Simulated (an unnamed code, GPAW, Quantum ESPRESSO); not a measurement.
# Simulated XPS, UPS and emission spectra of MnS, part 2 of 8

Wanted: projected DOS of MnS, weighted into photoemission and X-ray emission spectra, at several levels of theory.

unnamed code, Quantum ESPRESSO 7.5 and GPAW 26.7.0; DFT, PBE, plane-wave PAW, default files, scalar-relativistic (the session's first sound run).

So far: The structure; The base run.

## 2. The base run (continued)

ELF of down spins in the ac plane of the conventional cell at fractional y = 0.000, with atoms of Mn and S within 0.2 Å of it. It is the smooth field of the valence electrons, not physical close to the nuclei.

Values, 24 rows by 14 columns, each cell a mean:
```
0.87 0.82 0.56 0.15 0.07 0.19 0.25 0.26 0.23 0.14 0.07 0.27 0.70 0.85
0.54 0.44 0.19 0.11 0.26 0.46 0.53 0.54 0.51 0.39 0.19 0.11 0.29 0.49
0.08 0.07 0.10 0.28 0.53 0.68 0.72 0.73 0.71 0.64 0.44 0.20 0.08 0.07
0.05 0.08 0.20 0.42 0.63 0.74 0.79 0.80 0.78 0.71 0.56 0.34 0.14 0.07
0.06 0.09 0.20 0.40 0.60 0.73 0.79 0.80 0.78 0.69 0.53 0.32 0.15 0.08
0.06 0.07 0.14 0.28 0.45 0.59 0.65 0.67 0.63 0.54 0.39 0.22 0.11 0.06
0.08 0.08 0.10 0.14 0.21 0.27 0.27 0.27 0.27 0.25 0.18 0.12 0.09 0.08
0.28 0.26 0.20 0.13 0.09 0.07 0.06 0.06 0.06 0.07 0.10 0.16 0.23 0.27
0.68 0.65 0.57 0.42 0.21 0.07 0.03 0.03 0.04 0.11 0.28 0.48 0.61 0.67
0.82 0.82 0.81 0.72 0.52 0.24 0.08 0.05 0.12 0.34 0.61 0.77 0.82 0.82
0.54 0.68 0.83 0.83 0.73 0.45 0.19 0.11 0.25 0.57 0.78 0.84 0.78 0.62
0.08 0.32 0.74 0.84 0.78 0.53 0.25 0.15 0.33 0.65 0.81 0.83 0.60 0.21
0.22 0.46 0.77 0.84 0.77 0.51 0.23 0.14 0.31 0.64 0.81 0.84 0.68 0.36
0.74 0.79 0.84 0.80 0.66 0.36 0.14 0.08 0.19 0.49 0.73 0.83 0.83 0.77
0.79 0.78 0.73 0.61 0.37 0.14 0.05 0.03 0.07 0.21 0.46 0.67 0.76 0.79
0.52 0.49 0.40 0.26 0.13 0.05 0.03 0.03 0.04 0.07 0.17 0.31 0.44 0.50
0.15 0.14 0.12 0.11 0.12 0.12 0.12 0.12 0.12 0.12 0.11 0.11 0.13 0.15
0.06 0.07 0.11 0.20 0.32 0.42 0.45 0.46 0.44 0.39 0.27 0.16 0.09 0.06
0.06 0.08 0.17 0.34 0.54 0.68 0.74 0.76 0.73 0.64 0.47 0.27 0.13 0.07
0.06 0.10 0.21 0.42 0.62 0.75 0.80 0.81 0.78 0.71 0.56 0.34 0.16 0.08
0.04 0.06 0.16 0.38 0.60 0.72 0.77 0.78 0.76 0.69 0.53 0.29 0.11 0.05
0.22 0.17 0.09 0.18 0.42 0.60 0.66 0.67 0.65 0.55 0.33 0.12 0.12 0.19
0.76 0.66 0.36 0.11 0.15 0.32 0.40 0.41 0.38 0.26 0.11 0.16 0.49 0.71
0.89 0.87 0.65 0.20 0.05 0.12 0.17 0.18 0.16 0.09 0.06 0.34 0.78 0.89
```
Columns run along a (3.7 Å), rows up along c (8.9 Å), edges of the conventional cell, whose origin can differ from the input's. Atoms in or near the plane, at fractional coordinates: Mn at (0.00, 0.00), S at (0.00, 0.50).

Valence density in the ac plane of the conventional cell at fractional y = 0.000, with atoms of Mn and S within 0.2 Å of it. It is the smooth field of the valence electrons, not physical close to the nuclei.

Ten steps, logarithmic in the rise over the least value, from '0' (0 e/Å³) to '9' (24 e/Å³), each cell a mean:
```
98521000001368
55311011101245
11111111111111
00001112111000
00001112110000
00000111110000
00000111100000
00000011100000
11100011000111
32211000001122
33321000012233
12331100012332
23321100012333
33221000011233
22111000001112
00000011100000
00000111100000
00000111110000
00001111110000
00001122111000
00001111111000
32111111111123
76421000001257
99631000001479
```
Columns run along a (3.7 Å), rows up along c (8.9 Å), edges of the conventional cell, whose origin can differ from the input's. Atoms in or near the plane, at fractional coordinates: Mn at (0.00, 0.00), S at (0.00, 0.50).

Recipe: projected DOS times atomic cross section and asymmetry factor (unpolarised light, 90° from the beam), occupied states only, Fermi edge at 300 K, a Lorentzian width of 0.2 eV growing by 0.08 eV per eV of binding energy, and a resolution of 0.35 eV. Curves are cut 10 eV under the photon energy, above any shell that the free atom's threshold puts out of reach, or at the lower edge of the window: 11.2 eV at 21.2 eV, 16.3 eV at 60 eV, 16.3 eV at 100 eV, 16.3 eV at 1486.7 eV and 16.3 eV at 9251.7 eV. A star in tables and legends marks shells that hold the states left over by the projection (1.1 % of the filled ones), a stand-in for orbitals that the files don't project on. Matrix elements of the solid and inelastic losses aren't modelled, nor non-dipole terms, which matter above 3 keV.

How the area divides among the shells (%):

```tsv
shell	21.2 eV	60 eV	100 eV	1486.7 eV	9251.7 eV
Mn 4s	0.2	0.4	0.3	3.7	11.2
Mn 3d	43.5	83.1	79.7	29.3	2.7
S 3s	0.0	5.2	5.3	41.5	78.2
S 3p	56.2	11.3	14.7	25.3	7.7
```

Cross sections used, in Mb an electron:

```tsv
shell	21.2 eV	60 eV	100 eV	1486.7 eV	9251.7 eV
Mn 4s	0.060	0.045	0.025	3.0e-4	4.9e-6
Mn 3d	1.2	1.3	0.71	2.8e-4	1.6e-7
S 3s	-	0.19	0.12	9.8e-4	1.0e-5
S 3p	1.1	0.18	0.13	2.5e-4	5.0e-7
```

At the Fermi level the DOS is 0.94 states/eV a cell, and on the broadened curves Mn 3d holds 60 % of the total there.

## 3. With a Hubbard U

This step: DFT, PBE+U, plane-wave PAW, default files, scalar-relativistic (unnamed code).

Semilocal functionals spread d and f electrons too much; a Hubbard U localises them.

Input file input.yaml:

```yaml
crystal:
  lattice:
    - [1.8299960138, 1.0565486912, 2.9709202777]
    - [-1.8299960138, 1.0565486912, 2.9709202777]
    - [0.0, -2.1130973823, 2.9709202777]
  atoms:
    - { symbol: Mn, position: [0.0, 0.0, 0.0], spin: 4.0 }
    - { symbol: S, position: [0.5, 0.5, 0.5] }
magnetization:
  spin_polarized: true
kpoints:
  mp_grid: { grid: [14, 14, 14] }
  band_path:
    path:
      - [[0.0, 0.0, 0.0], [0.5, 0.5, 0.5], [0.749018, 0.250982, 0.5]]
      - [[0.5, -0.250982, 0.250982], [0.5, 0.0, 0.0], [0.0, 0.0, 0.0], [0.375491, -0.375491, 0.0]]
      - [[0.624509, 0.0, 0.375491], [0.5, 0.0, 0.5], [0.0, 0.0, 0.0]]
    npoints: 12
scf:
  occupations: { method: fermi_dirac, width: 0.05 }
  n_extra_bands: 8
hamiltonian:
  xc: pbe
  pseudopotentials: { kind: paw }
  hubbard: [{ species: Mn, l: d, u_eff: 3.9 }]
output:
  forces: true
  stress: true
  dos:
    projected: true
    de: 0.05
    e_range: [-30, 12]
    nscf_kmesh: { grid: [22, 22, 22] }
  fatbands: true
```

The run is started by

```bash
$ dft run input.yaml --threads 2 --pin off --max-ram 6144MiB --backend cpu --events-out ev --progress --plain --runs-dir out
```

Numbers of over 12 decimals in the logs are rounded to 6 here.

The program printed:

```text
Mn: projections on atomic orbitals take those of the free atom [Ne] 3s2 3p6 3d5 4s2, of charge +0.00 (hamiltonian.pseudopotentials.projection_atoms); the dataset's partial waves leave at most 9.0e-7 of an orbital's norm unspanned inside its sphere
S: projections on atomic orbitals take those of the free atom [Ne] 3s2 3p4, of charge +0.00 (hamiltonian.pseudopotentials.projection_atoms); the dataset's partial waves leave at most 1.6e-7 of an orbital's norm unspanned inside its sphere
[...]
Crystal: 2 atoms, lattice volume = 34.465 Å³
Basis set: ecut = 420 eV, 645 PW (Γ), exchange–correlation on 50×50×50 points (8 copies of the dense FFT grid, shifted against one another)
Bands: 19, of which v1, the nominal top of the filled ones, is band 11 counted from 1 (10 counted from 0)
Symmetry: 12 space group operations
[...]
k-points: 288 of 2744
[...]
Starting moments: Σ|m| = 4 μB on 1 of 2 sites
[...]
SCF iter   1: F=—  HF=-4800.913820 eV  |F-HF|=—  |Δ(HF+E_count)|=         —  Δρ=8.99e-2 (↑8.99e-2 ↓2.42e-2)  dr2=2.18e0  dr2_m=7.55e-1  M=4.873 μB ∫|m|=4.873 μB  β_m=1.00  ethr=3.10e-3  ⟨swp⟩=4.4  Hψ=50108  notcnv=0
[...]
SCF iter   5: F=—  HF=-4801.005712 eV  |F-HF|=—  |Δ(HF+E_count)|=   7.57e-2  Δρ=1.24e-3 (↑5.35e-4 ↓1.24e-3)  dr2=3.51e-4  dr2_m=2.05e-4  M=5.000 μB ∫|m|=5.000 μB  β_m=0.30  ethr=2.41e-5  ⟨swp⟩=2.0  Hψ=20790  notcnv=0  defer=1027
[...]
spin-set hold released at iteration 5 (site moments contracting): the magnetisation degrees of freedom join the quasi-Newton model from the next iteration; the mixer history was flushed
SCF iter   6: F=—  HF=-4801.039816 eV  |F-HF|=—  |Δ(HF+E_count)|=   3.41e-2  Δρ=1.05e-3 (↑6.83e-4 ↓1.05e-3)  dr2=1.06e-4  dr2_m=2.22e-4  M=5.000 μB ∫|m|=5.000 μB  β_m=0.65  ethr=1.67e-6  ⟨swp⟩=2.1  Hψ=15519  notcnv=0  defer=1027
[...]
SCF iter  11: F=-4801.073436 eV  HF=-4801.073436 eV  |F-HF|=2.88e-9  |Δ(HF+E_count)|=   1.30e-9  Δρ=3.04e-6 (↑2.48e-6 ↓3.04e-6)  dr2=5.13e-10  dr2_m=2.33e-9  M=5.000 μB ∫|m|=5.000 μB  ethr=2.83e-10  ⟨swp⟩=1.7  Hψ=28373  notcnv=0
SCF 1 converged in 11 iterations: F = -4801.073436 eV  dr2 = 5.13e-10
[...]
NSCF: frozen V_eff on 87 k-points
[...]
SCF converged after 11 iterations
an eigenvalue changed by more than its tolerance at an iteration that met the thresholds in force, so the SCF went on 1 time: the last check found none over its tolerance
Magnetization: 5.0000 μB (13.0000 up, 8.0000 down)
Absolute magnetization: 5.0000 μB (∫|ρ↑−ρ↓|, with the PAW one-centre terms)
[...]
Per-site moments (μB) at R_I (Å): [(4.477641, 1.065478), (0.125422, 1.065478)]
Free energy (F): -4801.073436 eV
[...]
Internal energy: -4801.073431 eV  (E = F + TS)
E sigma→0 (E₀):  -4801.073434 eV
Entropy (-TS):   -0.000005 eV (-0.002 meV/atom)
Fermi energy:    11.027974 eV
[...]
--- Stress (GPa, compression-positive) ---
        7.331928       0.000000       0.000000
        0.000000       7.331928       0.000000
       -0.000000       0.000000       7.827746
  P = ⅓ Tr σ = 7.4972 GPa (74.972 kbar)
--- Band table (eV; the first three rows and the last of 576) ---
  k-point 0 ↑: bands = [... 7 lower, 5.0025, 5.1189, 5.1189, 9.0240, 9.0240, 9.0761, 12.6258, 19.2086, ... 4 higher]
  k-point 1 ↑: bands = [... 7 lower, 5.0027, 5.0826, 5.0838, 8.6666, 9.1088, 9.1530, 13.0060, 18.7149, ... 4 higher]
  k-point 2 ↑: bands = [... 7 lower, 4.8874, 5.1082, 5.1113, 7.9198, 9.3382, 9.3755, 13.7692, 17.9710, ... 4 higher]
  k-point 287 ↓: bands = [... 7 lower, 7.7779, 13.7068, 13.7068, 13.8359, 14.1286, 15.1229, 15.1229, 16.9376, ... 4 higher]
Occupation matrices written to <dir>
```

Elapsed: 40 s, on 2 threads of Arm Neoverse V1, shared host; peak memory 0.96 GiB; 77 s of CPU time.

This step gave:

```
free energy                                    : -4801.0734 eV
Fermi energy                                   : 11.03 eV
gap by band count                              : 0.7014 eV
magnetization                                  : 5.000 μB
absolute magnetization                         : 5.000 μB
site moments                                   : 4.478, 0.1254 μB
pressure                                       : 7.497 GPa
share of occupied states in no projected shell : 0.0103 of the occupied states in the window
DOS at the Fermi level                         : 0 states/eV/cell
```

The electronic bands at the labelled points (eV, zero at the Fermi level; # counts the bands kept):

```tsv
point	up #6	up #7	up #8	up #9	down #4	down #5	down #6	down #7
Γ	-2.00	-2.00	-1.95	1.60	1.39	1.39	1.59	1.59
halfway	-4.07	-1.20	-1.20	3.33	1.89	2.02	2.02	2.79
T	-4.61	-0.41	-0.41	2.46	2.68	2.68	2.81	3.10
halfway	-4.62	-2.49	-1.61	4.06	2.31	2.34	2.73	3.04
H2	-4.34	-4.34	-3.40	3.86	1.93	2.29	2.29	2.53
jump to H0	-4.34	-4.34	-3.40	3.86	1.93	2.29	2.29	2.53
halfway	-4.65	-2.50	-1.62	4.11	2.31	2.33	2.73	3.03
L	-4.63	-0.40	-0.40	2.52	2.67	2.68	2.80	3.15
halfway	-4.09	-1.20	-1.17	3.36	1.90	2.02	2.03	2.77
Γ	-2.00	-2.00	-1.95	1.60	1.39	1.39	1.59	1.59
halfway	-3.86	-2.72	-0.54	4.36	1.85	2.10	2.32	2.63
S0	-4.63	-4.07	-2.36	2.16	1.35	2.35	2.59	2.81
jump to S2	-4.63	-4.07	-2.36	2.16	1.35	2.35	2.59	2.81
halfway	-4.83	-3.92	-3.26	1.08	0.69	2.05	2.18	2.92
F	-4.58	-3.73	-3.68	0.47	0.31	1.85	1.90	2.95
halfway	-2.90	-2.63	-2.59	3.38	0.91	1.62	2.30	2.72
Γ	-2.00	-2.00	-1.95	1.60	1.39	1.39	1.59	1.59
```

Of the projections kept (Mn s, Mn d, S s, S p, not projected), the largest for each band there; the rest of the weight can lie on other orbitals:

```tsv
point	up #6	up #7	up #8	up #9	down #4	down #5	down #6	down #7
Γ	S p 0.99	S p 0.99	S p 0.99	Mn s 0.54	Mn d 0.95	Mn d 0.95	Mn d 0.92	Mn d 0.92
T	Mn d 0.64	S p 0.80	S p 0.80	not projected 0.99	Mn d 0.99	Mn d 0.99	Mn d 0.94	not projected 0.99
H2	S p 0.64	S p 0.64	S p 0.43	Mn s 0.62	Mn d 0.68	Mn d 0.90	Mn d 0.90	Mn d 0.92
H0	S p 0.64	S p 0.64	S p 0.43	Mn s 0.62	Mn d 0.68	Mn d 0.90	Mn d 0.90	Mn d 0.92
L	Mn d 0.65	S p 0.80	S p 0.80	not projected 0.99	Mn d 0.99	Mn d 0.99	Mn d 0.94	not projected 0.99
Γ	S p 0.99	S p 0.99	S p 0.99	Mn s 0.54	Mn d 0.95	Mn d 0.95	Mn d 0.92	Mn d 0.92
```

The DOS has structure finer than the step of the table below, so its rows give means over 1 eV, whole bins alone (the curve runs from -16.3 to 9.28 eV). Peaks (eV: height): total -13.4: 4.05, -6.6: 5.59, -5.5: 7.03, 3.0: 5.28; Mn 3d -6.6: 4.10, -5.5: 5.98, -4.6: 1.26, 3.0: 4.60; S 3p -6.6: 1.40, -5.6: 1.42, -4.6: 1.08, -3.3: 2.14; Mn 4s -4.6: 0.233, 2.0: 0.264, 3.8: 0.311, 8.5: 0.201; S 3s -13.4: 3.57, -12.9: 1.85.

* holds the states left over by the projection beside any projected weight of its own. Table of DOS by E, zero at the Fermi level; means over each step; values in states/eV/cell:

```tsv
E (eV)	total	Mn 3d	S 3p	Mn 4s	S 3s	Mn 4p*
-15	0.0413	4.8e-5	2.4e-4	0.0166	0.0244	2.6e-5
-14	0.792	0.0262	0.00954	0.144	0.610	0.00117
-13	1.17	0.0602	0.00785	0.0418	1.05	0.00164
-12	0	0	0	0	0	0
-11	0	0	0	0	0	0
-10	0	0	0	0	0	0
-9	0	0	0	0	0	0
-8	0.122	0.0490	0.0548	0.0168	9.0e-4	3.1e-4
-7	1.95	1.31	0.568	0.0603	0.00891	0.0125
-6	2.74	1.99	0.638	0.0816	0.0163	0.0149
-5	1.61	0.985	0.513	0.0663	0.0377	0.0122
-4	1.57	0.379	1.03	0.0848	0.0491	0.0295
-3	1.71	0.284	1.34	0.0319	0.0192	0.0361
-2	0.758	0.116	0.597	0.0107	0.00855	0.0259
-1	0.505	0.0900	0.395	0.00234	0.00335	0.0146
0	0.0333	0.0125	0.0184	2.6e-4	4.1e-5	0.00216
1	0.351	0.247	0.0105	0.0427	0.00351	0.0471
2	2.11	1.67	0.0577	0.189	0.0282	0.170
3	2.96	2.25	0.178	0.206	0.0478	0.278
4	0.934	0.212	0.133	0.217	0.0355	0.335
5	1.10	0.0812	0.0891	0.172	0.0202	0.741
6	1.24	0.0500	0.0737	0.112	0.00731	0.995
7	1.52	0.0716	0.0582	0.0882	0.00752	1.29
8	1.49	0.0416	0.0780	0.153	0.00860	1.21
```

This run's widths, added to any smearing of the DOS itself: Gaussian 0.45 eV, Lorentzian 0.1 eV plus 0.05 an eV of depth. Intensity against binding energy, zero at the Fermi level; values in % of the maximum within 13 eV:

```tsv
binding energy (eV)	21.2 eV	150 eV	1486.7 eV	5950 eV	9251.7 eV
-1	0.728	0.499	0.851	0.400	0.340
0	1.85	1.08	1.95	0.782	0.617
1	17.7	8.61	17.1	5.91	4.21
2	26.5	12.4	26.1	9.80	7.29
3	52.7	25.5	52.2	19.8	14.9
4	49.0	28.9	53.6	24.3	20.4
5	47.4	41.6	50.2	17.9	14.5
6	77.6	76.2	76.9	20.4	15.2
7	52.3	49.0	52.0	14.7	11.2
8	8.74	7.63	9.88	4.24	3.69
9	2.29	2.18	3.64	2.31	2.16
10	1.17	1.26	3.43	3.05	2.98
11	0.728	1.08	5.33	5.71	5.67
12	-	1.82	15.1	17.5	17.5
13	-	8.79	89.4	106	106
14	-	6.46	67.6	81.3	81.8
15	-	1.49	14.8	17.9	18.0
16	-	0.566	4.65	5.45	5.48
```

Spectra as before, but with a recipe of its own (widths, and in some runs the light), which changes peak heights and what is resolved: Gaussian 0.45 eV, Lorentzian 0.1 eV plus 0.05 times the binding energy, unpolarised light, analyser at 54.7°, Fermi edge at 20 K; some photon energies differ too.

The two runs compared:

```tsv
quantity	this run	base run	difference
DOS at the Fermi level (states/eV/cell)	0	0.9402	-0.940
```

## 4. With PBEsol

This step: DFT, PBEsol, plane-wave PAW, default files, scalar-relativistic (unnamed code).

The run is repeated with PBEsol on the same cell, to see how much the levels hang on the functional.

input.yaml: that of step 3 with these lines changed.

```diff
@@ -22,5 +22,4 @@
 hamiltonian:
-  xc: pbe
+  xc: pbesol
   pseudopotentials: { kind: paw }
-  hubbard: [{ species: Mn, l: d, u_eff: 3.9 }]
 output:
```

The program printed:

```text
[...]
Crystal: 2 atoms, lattice volume = 34.465 Å³
Basis set: ecut = 420 eV, 645 PW (Γ), exchange–correlation on 50×50×50 points (8 copies of the dense FFT grid, shifted against one another)
Bands: 19, of which v1, the nominal top of the filled ones, is band 11 counted from 1 (10 counted from 0)
Symmetry: 12 space group operations
[...]
k-points: 288 of 2744
[...]
Starting moments: Σ|m| = 4 μB on 1 of 2 sites
[...]
SCF iter   1: F=—  HF=-4754.221801 eV  |F-HF|=—  |Δ(HF+E_count)|=         —  Δρ=7.53e-2 (↑7.53e-2 ↓1.45e-2)  dr2=1.86e0  dr2_m=4.58e-1  M=4.472 μB ∫|m|=4.472 μB  β_m=0.30  ethr=3.10e-3  ⟨swp⟩=4.3  Hψ=49872  notcnv=0
[...]
SCF iter  11: F=-4754.444551 eV  HF=-4754.444551 eV  |F-HF|=1.81e-8  |Δ(HF+E_count)|=   6.58e-8  Δρ=5.81e-6 (↑2.31e-6 ↓5.81e-6)  dr2=2.32e-8  dr2_m=2.15e-9  M=4.574 μB ∫|m|=4.574 μB  ethr=2.00e-10  ⟨swp⟩=7.0  Hψ=45667  notcnv=0
SCF 1 converged in 11 iterations: F = -4754.444551 eV  dr2 = 2.32e-8
[...]
SCF converged after 11 iterations
Magnetization: 4.5737 μB (12.7869 up, 8.2131 down)
Absolute magnetization: 4.5738 μB (∫|ρ↑−ρ↓|, with the PAW one-centre terms)
[...]
Per-site moments (μB) at R_I (Å): [(4.094556, 1.065478), (0.128633, 1.065478)]
Free energy (F): -4754.444551 eV
[...]
Internal energy: -4754.436113 eV  (E = F + TS)
E sigma→0 (E₀):  -4754.440332 eV
Entropy (-TS):   -0.008438 eV (-4.219 meV/atom)
Fermi energy:    10.625356 eV
[...]
--- Stress (GPa, compression-positive) ---
       -6.983440       0.000000       0.000000
        0.000000      -6.983440       0.000000
        0.000000       0.000000      -6.530387
  P = ⅓ Tr σ = -6.8324 GPa (-68.324 kbar)
--- Band table (eV; the first three rows and the last of 576) ---
  k-point 0 ↑: bands = [... 7 lower, 7.2549, 7.3375, 7.3375, 8.6494, 8.6494, 8.6989, 12.3719, 19.0467, ... 4 higher]
  k-point 1 ↑: bands = [... 7 lower, 7.1378, 7.2876, 7.2938, 8.4077, 8.8679, 8.9052, 12.7414, 18.5441, ... 4 higher]
  k-point 2 ↑: bands = [... 7 lower, 6.7761, 7.3531, 7.3614, 8.0896, 9.3223, 9.3495, 13.5017, 17.7838, ... 4 higher]
  k-point 287 ↓: bands = [... 7 lower, 7.0876, 11.8120, 11.8120, 12.0108, 13.7728, 13.8466, 13.8466, 16.6636, ... 4 higher]
```

Elapsed: 34 s, on 2 threads; peak memory 0.77 GiB.

Numbers from this step:

| Item | Value |
| --- | --- |
| free energy | -4754.4446 eV |
| energy at zero smearing | -4754.4403 eV |
| smearing term TS | 0.008438 eV |
| Fermi energy | 10.63 eV |
| magnetization | 4.574 μB |
| absolute magnetization | 4.574 μB |
| site moments | 4.095, 0.1286 μB |
| pressure | -6.832 GPa |
| share of occupied states in no projected shell | 0.012 of the occupied states in the window |
| DOS at the Fermi level | 0.9617 states/eV/cell |

The electronic bands at the labelled points (eV, zero at the Fermi level; # counts the bands kept):

```tsv
point	up #6	up #7	up #8	up #9	down #4	down #5	down #6	down #7
Γ	-1.96	-1.96	-1.91	1.76	0.15	0.15	0.18	0.26
halfway	-2.60	-0.54	-0.54	3.52	0.63	0.63	0.66	1.87
T	-2.40	0.50	0.50	2.62	1.20	1.20	1.40	3.16
halfway	-2.48	-1.20	-0.64	4.37	0.94	1.02	1.35	2.02
H2	-2.62	-2.35	-2.04	4.18	0.90	0.91	1.13	1.45
jump to H0	-2.62	-2.35	-2.04	4.18	0.90	0.91	1.13	1.45
halfway	-2.49	-1.21	-0.66	4.41	0.94	1.00	1.36	2.02
L	-2.42	0.50	0.50	2.68	1.19	1.20	1.39	3.21
halfway	-2.60	-0.54	-0.52	3.55	0.62	0.64	0.67	1.86
Γ	-1.96	-1.96	-1.91	1.76	0.15	0.15	0.18	0.26
halfway	-2.27	-1.87	0.25	4.51	0.64	0.79	1.06	1.24
S0	-2.47	-2.16	-1.38	2.48	0.12	1.31	1.45	1.46
jump to S2	-2.47	-2.16	-1.38	2.48	0.12	1.31	1.45	1.46
halfway	-2.60	-2.36	-2.14	1.39	-0.59	0.96	1.42	1.46
F	-2.65	-2.65	-2.15	0.79	-1.02	0.71	1.45	1.45
halfway	-1.97	-1.95	-1.54	3.70	-0.46	0.48	1.31	1.32
Γ	-1.96	-1.96	-1.91	1.76	0.15	0.15	0.18	0.26
```

Of the projections kept (Mn s, Mn d, S s, S p, not projected), the largest for each band there; the rest of the weight can lie on other orbitals:

```tsv
point	up #6	up #7	up #8	up #9	down #4	down #5	down #6	down #7
Γ	S p 0.99	S p 0.99	S p 0.99	Mn s 0.56	Mn d 0.94	Mn d 0.94	Mn d 0.94	Mn d 0.95
T	Mn d 0.86	S p 0.61	S p 0.61	not projected 0.99	Mn d 0.99	Mn d 0.99	Mn d 0.92	not projected 0.99
H2	Mn d 0.81	Mn d 0.91	Mn d 0.62	Mn s 0.61	Mn d 0.90	Mn d 0.90	Mn d 0.73	Mn d 0.92
H0	Mn d 0.81	Mn d 0.91	Mn d 0.62	Mn s 0.61	Mn d 0.90	Mn d 0.90	Mn d 0.73	Mn d 0.92
L	Mn d 0.86	S p 0.61	S p 0.61	not projected 0.99	Mn d 0.99	Mn d 0.99	Mn d 0.92	not projected 0.99
Γ	S p 0.99	S p 0.99	S p 0.99	Mn s 0.56	Mn d 0.94	Mn d 0.94	Mn d 0.94	Mn d 0.95
```

This run's widths, added to any smearing of the DOS itself: Gaussian 0.6 eV, Lorentzian 0.1 eV. The intensity by binding energy, zero at the Fermi level; values in % of the maximum within 13 eV:

```tsv
binding energy (eV)	21.2 eV	150 eV	1486.7 eV	5950 eV	9251.7 eV
-1.0	0.618	0.415	0.292	0.0751	0.0608
-0.5	2.18	1.50	0.994	0.207	0.154
0.0	15.0	10.2	6.70	1.29	0.915
0.5	26.6	16.6	11.7	2.58	1.94
1.0	27.9	16.5	12.5	3.41	2.78
1.5	33.5	21.5	16.0	4.69	3.96
2.0	46.2	38.3	25.4	7.30	6.29
2.5	75.7	83.4	45.5	9.27	7.37
3.0	94.8	91.6	49.5	7.25	4.71
3.5	97.4	46.5	35.3	6.42	4.19
4.0	73.2	29.0	25.1	5.41	3.83
4.5	82.6	37.1	30.1	6.60	4.80
5.0	86.6	37.6	32.1	8.10	6.30
5.5	72.8	20.7	25.9	9.80	8.66
6.0	60.7	15.4	22.3	10.1	9.43
6.5	36.5	9.83	14.3	7.19	6.91
7.0	12.1	3.40	4.99	2.70	2.65
7.5	2.63	0.819	1.13	0.605	0.589
8.0	0.775	0.303	0.391	0.206	0.195
8.5	0.491	0.214	0.299	0.174	0.167
9.0	0.358	0.171	0.273	0.180	0.174
9.5	0.277	0.146	0.279	0.206	0.202
10.0	0.223	0.132	0.314	0.255	0.252
10.5	0.184	0.129	0.390	0.341	0.339
11.0	0.154	0.139	0.541	0.501	0.499
11.5	-	0.178	0.875	0.842	0.842
12.0	-	0.325	1.96	1.94	1.94
12.5	-	2.45	16.8	16.7	16.7
13.0	-	15.7	110	110	110
13.5	-	15.5	113	114	114
14.0	-	5.57	43.3	44.7	45.2
14.5	-	1.81	14.5	15.2	15.5
15.0	-	0.367	2.73	2.85	2.89
15.5	-	0.121	0.731	0.733	0.739
16.0	-	0.0791	0.426	0.419	0.421
```

Spectra as before, but with a recipe of its own (widths, and in some runs the light), which changes peak heights and what is resolved: Gaussian 0.6 eV, Lorentzian 0.1 eV plus 0 times the binding energy, linear light, analyser at 0°, Fermi edge at 300 K; some photon energies differ too.

The two runs compared:

```tsv
quantity	this run	base run	difference
DOS at the Fermi level (states/eV/cell)	0.9617	0.9402	0.0215
```

[end of part 2 of 8]

[Logs are printed without paths, hosts, clocks, repeated set-up lines and the standing remarks that a program may print on its own settings, such as how far it seeks lower states.]

[Hosts, paths, dates, database ids (printed as entryN), source tags and the programs' standing remarks are cut or masked in the printed files.]

[Maps of the electrostatic potential energy from the unnamed code leave out the sawtooth potential of an applied field or a dipole correction, so their vacuum need not be flat; work functions include it.]

[Peak lists hold at most the 14 tallest peaks of each spectrum; further lines can be left out.]
